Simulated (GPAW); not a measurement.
# Mg2C3: what the settings do to the optical spectrum

How far do the settings move the optical read-outs of Mg2C3?

Calculated with GPAW 26.7.0; DFT, RPBE, plane-wave PAW (GPAW data sets), scalar-relativistic, RPA, optical limit.

## Step 1: The starting structure

It takes space group C2/m (No. 12, monoclinic). The conventional cell has a = 4.831 Å, b = 4.700 Å, c = 4.987 Å, α = 90.00°, β = 104.25°, γ = 90.00°. Nearest to Mg lie 6 C at 2.24 to 2.55 Å. C has 2 C at 1.34 Å and 2 Mg at 2.35 Å nearest. Nearest to C lie 1 C at 1.34 Å and 5 Mg at 2.24 to 2.55 Å. Farther neighbours are not listed.

Structure file:

```
Mg C
1.0
     2.41550   -2.35000    0.00000
     2.41550    2.35000    0.00000
    -1.22707    0.00000    4.83328
Mg C
2 3
Direct
  0.19130 0.19130 0.79890
  0.80870 0.80870 0.20110
  0.50000 0.50000 0.50000
  0.70110 0.70110 0.73850
  0.29890 0.29890 0.26150
```

## Step 2: Bands for the response

At the fixed density, many empty bands are solved on the mesh of the response, since the spectrum sums over them.

This step: DFT, RPBE, plane-wave PAW (GPAW data sets), scalar-relativistic, bands at fixed density (GPAW 26.7.0).

Input file nscf.py:

```python
from ase.dft.bandgap import bandgap
from gpaw import GPAW, FermiDirac

calc = GPAW('gs.gpw').fixed_density(kpts={'size': (8, 8, 6), 'gamma': True}, nbands=41, convergence={'bands': 35},
                                    occupations=FermiDirac(0.001), txt='nscf.txt')
print('gap (eV)', bandgap(calc, output=None)[0])
print('direct gap (eV)', bandgap(calc, direct=True, output=None)[0])
calc.write('full.gpw', mode='all')
```

Command:

```console
> OMP_NUM_THREADS=1 python nscf.py
```

Numbers of over 12 decimals in the logs are rounded to 6 here.

Log:

```text
Diagonalizing LCAO Hamiltonian
Converting LCAO to pw mode
convergence criteria:
- Maximum integral of absolute [eigenst]ate change: 4e-08 eV^2 / valence electron
maximum number of iterations: 150

SCF iterations
|iter     |      energy | eigst |  dens |
|iter:   1||             | +2.86 |       |
|iter:   2||             | +2.17 |       |
|iter:   3||             | +1.66 |       |
[...]
|iter:  21||             | -6.59 |       |
|iter:  22||             | -6.99 |       |
|iter:  23||             | -7.41c|       |
SCF steps: 23
  __  _  _
 | _ |_)|_||  |
 |__||  | ||/\| - 26.7.0

Versions:
  Python: 3.12.14
  ASE:    3.29.0
  Numpy:  2.5.5
  Scipy:  1.18.1
  Libxc:  7.0.0

Input parameters:
  mode=PW(ecut=500.0),
  convergence={'bands': 35},
  gpts=array([18, 18, 27]),
  kpts=MonkhorstPack(size=(8, 8, 6), gamma=True),
  maxiter=150,
  nbands=41,
  occupations=Occupations(name='fermi-dirac', width=0.001, fixmagmom=False),
  parallel={},
  xc=XC(name='RPBE')

--- standard output ---
gap (eV) 1.756481
direct gap (eV) 2.448635
```

It took 3.3 min on 1 thread of Arm Neoverse V2, shared host; peak memory 0.3 GiB.

Numbers from this step:

| Item | Value |
| --- | --- |
| gap on the k-mesh | 1.756 eV |
| direct gap on the mesh | 2.449 eV |

## Step 3: Dielectric function, RPA

Transitions between filled and empty bands, summed over the zone, give the optical response, so mesh, band count and broadening shape it.

The induced potential is part of this response.

This step: DFT, RPBE, plane-wave PAW (GPAW data sets), scalar-relativistic, RPA, optical limit (GPAW 26.7.0).

Input file df.py:

```python
from gpaw.response.df import DielectricFunction

df = DielectricFunction('full.gpw', frequencies={'type': 'nonlinear', 'domega0': 0.03, 'omega2': 8},
                        ecut=50,
                        eta=0.2,
                        nbands=35,
                        txt='df.txt')
for direction in ['x', 'y', 'z']:
    df.get_dielectric_function(xc='RPA', direction=direction, filename=f'df_{direction}.csv')
```

Command:

```console
> OMP_NUM_THREADS=1 python df.py
```

Log:

```text
Using integrator: PointIntegrator
NonLinearFrequencyDescriptor(from 0.000 to 99.342 eV, 540 points)
Nonperiodic BCs:  [False False False]
Using integrator: PointIntegrator
NonLinearFrequencyDescriptor(from 0.000 to 99.342 eV, 540 points)
Nonperiodic BCs:  [False False False]

Calculating chi0 body with:
    Ground state adapter containing:
    Number of spins: 1
    Number of kpoints: 384
    Number of irreducible kpoints: 114
    Number of completely occupied states: 16
    Number of partially occupied states: 16

    Linear response parametrization:
    q_c: [0.0, 0.0, 0.0]
[...]
Calculating chi0 optical extensions with:
    Ground state adapter containing:
    Number of spins: 1
    Number of kpoints: 384
    Number of irreducible kpoints: 114
    Number of completely occupied states: 16
    Number of partially occupied states: 16

    Linear response parametrization:
    Number of frequency points: 540
    Planewave cutoff: 50.0
    Number of bands: 35
    Number of planewaves: 39
    Broadening (eta): 0.2
Integrating chi0 head and wings.

Symmetries of q_c:
    Direct symmetries (Uq -> q): 4
    Indirect symmetries (TUq -> q): 0
In total 4 allowed symmetries.

114 groups of equivalent kpoints. 70.3125% reduction.

Integral kind: spectral function wings
```

Run time: 16 s. Hardware: 1 thread; peak memory 0.25 GiB.

Read-outs, printed or worked out from the files:

| Quantity | Value |
| --- | --- |
| electronic dielectric constant ε∞, mean over x, y and z (by symmetry where fewer were run) | 6.743 |

Sum at mesh points, not converged in k; values under the direct gap are tails of Lorentzian lines. The Im ε by photon energy; read off at these points:

```
photon energy (eV)   E ∥ x   E ∥ y   E ∥ z
              0.00       0       0       0
              0.50  0.0470  0.0308  0.0929
              1.00   0.105  0.0680   0.210
              1.50   0.193   0.123   0.401
              2.00   0.378   0.228   0.829
              2.50    1.09   0.551    2.66
              3.00    3.45    1.98    8.07
              3.50    5.70    4.95    16.1
              4.00    6.77    4.87    13.8
              4.38    8.23    4.76    11.2
              4.50    8.15    4.56    10.5
              5.00    7.06    3.23    7.48
              5.50    5.95    2.58    6.45
              6.00    3.92    2.06    6.04
              6.50    3.51    2.40    5.62
              7.00    3.56    3.64    5.32
              7.50    3.77    4.57    4.37
              7.67    3.80    4.75    4.01
              8.00    4.31    4.57    3.50
              8.50    3.79    4.14    2.77
              9.00    4.58    3.97    2.32
              9.28    4.62    3.82    2.22
              9.50    4.59    3.88    2.24
             10.00    4.30    3.69    3.07
             10.50    3.22    3.56    2.98
             11.00    2.64    3.66    2.72
             11.50    2.19    3.34    2.00
             12.00    1.84    3.14    1.85
             12.50    1.80    2.90    1.67
             13.00    1.49    2.54    1.56
             13.50    1.46    2.18    1.34
             14.00    1.29    1.52    1.27
             14.50    1.28    1.43    1.17
```

The most distinct maxima of the Im ε (E ∥ x) lie at 4.38 and 9.28 eV, the highest at 4.38 eV. 

## Step 4: Broadening, 0.3 eV

The broadening is typed; it stands in for lifetimes and for the finite mesh, and it sets peak heights.

Input file df.py:

```python
from gpaw.response.df import DielectricFunction

df = DielectricFunction('full.gpw', frequencies={'type': 'nonlinear', 'domega0': 0.03, 'omega2': 8},
                        ecut=50,
                        eta=0.3,
                        nbands=35,
                        txt='df.txt')
for direction in ['x']:
    df.get_dielectric_function(xc='RPA', direction=direction, filename=f'df_{direction}.csv')
```

Command:

```console
> OMP_NUM_THREADS=1 python df.py
```

Log:

```text
Using integrator: PointIntegrator
NonLinearFrequencyDescriptor(from 0.000 to 99.342 eV, 540 points)
Nonperiodic BCs:  [False False False]
Using integrator: PointIntegrator
NonLinearFrequencyDescriptor(from 0.000 to 99.342 eV, 540 points)
Nonperiodic BCs:  [False False False]

Calculating chi0 body with:
    Ground state adapter containing:
    Number of spins: 1
    Number of kpoints: 384
    Number of irreducible kpoints: 114
    Number of completely occupied states: 16
    Number of partially occupied states: 16

    Linear response parametrization:
    q_c: [0.0, 0.0, 0.0]
[...]
Calculating chi0 optical extensions with:
    Ground state adapter containing:
    Number of spins: 1
    Number of kpoints: 384
    Number of irreducible kpoints: 114
    Number of completely occupied states: 16
    Number of partially occupied states: 16

    Linear response parametrization:
    Number of frequency points: 540
    Planewave cutoff: 50.0
    Number of bands: 35
    Number of planewaves: 39
    Broadening (eta): 0.3
Integrating chi0 head and wings.

Symmetries of q_c:
    Direct symmetries (Uq -> q): 4
    Indirect symmetries (TUq -> q): 0
In total 4 allowed symmetries.

114 groups of equivalent kpoints. 70.3125% reduction.

Integral kind: spectral function wings
```

The job ended after 16 s (1 thread; peak memory 0.25 GiB).

Read-outs, printed or worked out from the files:

| Item | Value |
| --- | --- |
| electronic dielectric constant ε∞ along x | 6.271 |

The runs together. The Im ε by photon energy; read off at these points:

```
photon energy (eV)  base run  broadening, 0.3 eV
              0.00         0                   0
              0.50    0.0470              0.0701
              1.00     0.105               0.156
              1.50     0.193               0.286
              2.00     0.378               0.548
              2.50      1.09                1.37
              3.00      3.45                3.37
              3.50      5.70                5.35
              4.00      6.77                6.58
              4.38      8.23                7.55
              4.42      8.22                7.57
              4.50      8.15                7.53
              5.00      7.06                6.71
              5.50      5.95                5.71
              6.00      3.92                4.10
              6.50      3.51                3.61
              7.00      3.56                3.63
              7.50      3.77                3.78
              8.00      4.31                4.13
              8.50      3.79                3.90
              9.00      4.58                4.40
              9.28      4.62                4.46
              9.50      4.59                4.43
             10.00      4.30                4.10
             10.50      3.22                3.21
             11.00      2.64                2.65
             11.50      2.19                2.23
             12.00      1.84                1.90
             12.50      1.80                1.78
             13.00      1.49                1.54
             13.50      1.46                1.46
             14.00      1.29                1.32
             14.50      1.28                1.27
```

ε∞ along x hardly moves (6.283 to 6.271), at about the same cost with the bands' step included (this step alone took 16 s, against 16 s). The two runs hold different numbers of directions, so their times don't compare closely.

## Step 5: Long-range kernel, α = 0.35 with scissors of 1.5 eV

The long-range kernel −α/q² adds an attraction of electron and hole with one typed parameter; it suits continuum excitons, not bound series.

This step: DFT, RPBE, plane-wave PAW (GPAW data sets), scalar-relativistic, linear-response TDDFT with the long-range kernel, α = 0.35, optical limit (GPAW 26.7.0).

Input file df.py:

```python
from gpaw.response.df import DielectricFunction

df = DielectricFunction('full.gpw', frequencies={'type': 'nonlinear', 'domega0': 0.03, 'omega2': 8},
                        ecut=50,
                        eta=0.2,
                        nbands=35,
                        eshift=1.5,
                        txt='df.txt')
for direction in ['x']:
    df.get_dielectric_function(xc='LR0.35', direction=direction, filename=f'df_{direction}.csv')
```

Command:

```console
> OMP_NUM_THREADS=1 python df.py
```

Log:

```text
Using integrator: PointIntegrator
NonLinearFrequencyDescriptor(from 0.000 to 99.342 eV, 540 points)
Nonperiodic BCs:  [False False False]
Using integrator: PointIntegrator
NonLinearFrequencyDescriptor(from 0.000 to 99.342 eV, 540 points)
Nonperiodic BCs:  [False False False]

Calculating chi0 body with:
    Ground state adapter containing:
    Number of spins: 1
    Number of kpoints: 384
    Number of irreducible kpoints: 114
    Number of completely occupied states: 16
    Number of partially occupied states: 16

    Linear response parametrization:
    q_c: [0.0, 0.0, 0.0]
[...]
Calculating chi0 optical extensions with:
    Ground state adapter containing:
    Number of spins: 1
    Number of kpoints: 384
    Number of irreducible kpoints: 114
    Number of completely occupied states: 16
    Number of partially occupied states: 16

    Linear response parametrization:
    Number of frequency points: 540
    Planewave cutoff: 50.0
    Number of bands: 35
    Number of planewaves: 39
    Broadening (eta): 0.2
Integrating chi0 head and wings.

Symmetries of q_c:
    Direct symmetries (Uq -> q): 4
    Indirect symmetries (TUq -> q): 0
In total 4 allowed symmetries.

114 groups of equivalent kpoints. 70.3125% reduction.

Integral kind: spectral function wings
```

The job ended after 16 s (1 thread; peak memory 0.25 GiB).

This step gave:

* electronic dielectric constant ε∞ along x: 5.774

The runs together. Table of Im ε by photon energy; read off at these points:

```
photon energy (eV)  base run  long-range kernel, α = 0.35 with scissors of 1.5 eV
              0.00         0                                                    0
              0.50    0.0470                                               0.0240
              1.00     0.105                                               0.0506
              1.50     0.193                                               0.0831
              2.00     0.378                                                0.127
              2.50      1.09                                                0.194
              3.00      3.45                                                0.313
              3.50      5.70                                                0.590
              4.00      6.77                                                 1.78
              4.38      8.23                                                 5.17
              4.50      8.15                                                 5.56
              5.00      7.06                                                 8.63
              5.50      5.95                                                 9.24
              5.77      4.84                                                 10.1
              6.00      3.92                                                 9.32
              6.50      3.51                                                 7.48
              7.00      3.56                                                 5.92
              7.50      3.77                                                 3.90
              8.00      4.31                                                 3.65
              8.50      3.79                                                 3.75
              9.00      4.58                                                 3.95
              9.28      4.62                                                 4.17
              9.50      4.59                                                 4.44
             10.00      4.30                                                 3.88
             10.50      3.22                                                 4.61
             11.00      2.64                                                 4.43
             11.50      2.19                                                 3.92
             12.00      1.84                                                 2.86
             12.50      1.80                                                 2.39
             13.00      1.49                                                 1.98
             13.50      1.46                                                 1.68
             14.00      1.29                                                 1.67
             14.50      1.28                                                 1.39
```

ε∞ along x goes from 6.28 to 5.77, at about the same cost with the bands' step included (this step alone took 16 s, against 16 s). Kernel and scissors change together here, so their effects are mixed. The two runs hold different numbers of directions, so their times don't compare closely.

## Step 6: A changed input

In this try the input is made faulty on purpose, to show what that does.

This step: DFT, RPBE, plane-wave PAW (GPAW data sets), scalar-relativistic, RPA, optical limit (GPAW 26.7.0).

Input file df.py:

```python
from gpaw.response.df import DielectricFunction

df = DielectricFunction('full.gpw', frequencies={'type': 'nonlinear', 'domega0': 0.03, 'omega2': 8},
                        ecut=50,
                        eta=0.2,
                        nbands=95,
                        txt='df.txt')
for direction in ['x']:
    df.get_dielectric_function(xc='RPA', direction=direction, filename=f'df_{direction}.csv')
```

Command:

```console
> OMP_NUM_THREADS=1 python df.py
```

Log:

```text

--- standard output ---
[traceback left out]
AssertionError: (95, 41)
```

The job ended after 0.83 s (1 thread; peak memory 0.13 GiB).

The run ended with an error.

The fault put into the input: more bands than the ground-state file holds.

The cure is to go back to the base run's input.

(Part 1 of 2 ends here.)

[Machine, clock and banner lines and Python warnings are left out of the logs.]

[Logs are printed without paths, hosts, clocks, repeated set-up lines and the standing remarks that a program may print on its own settings, such as how far it seeks lower states.]

[Hosts, paths, dates, database ids (printed as entryN), source tags and the programs' standing remarks are cut or masked in the printed files.]
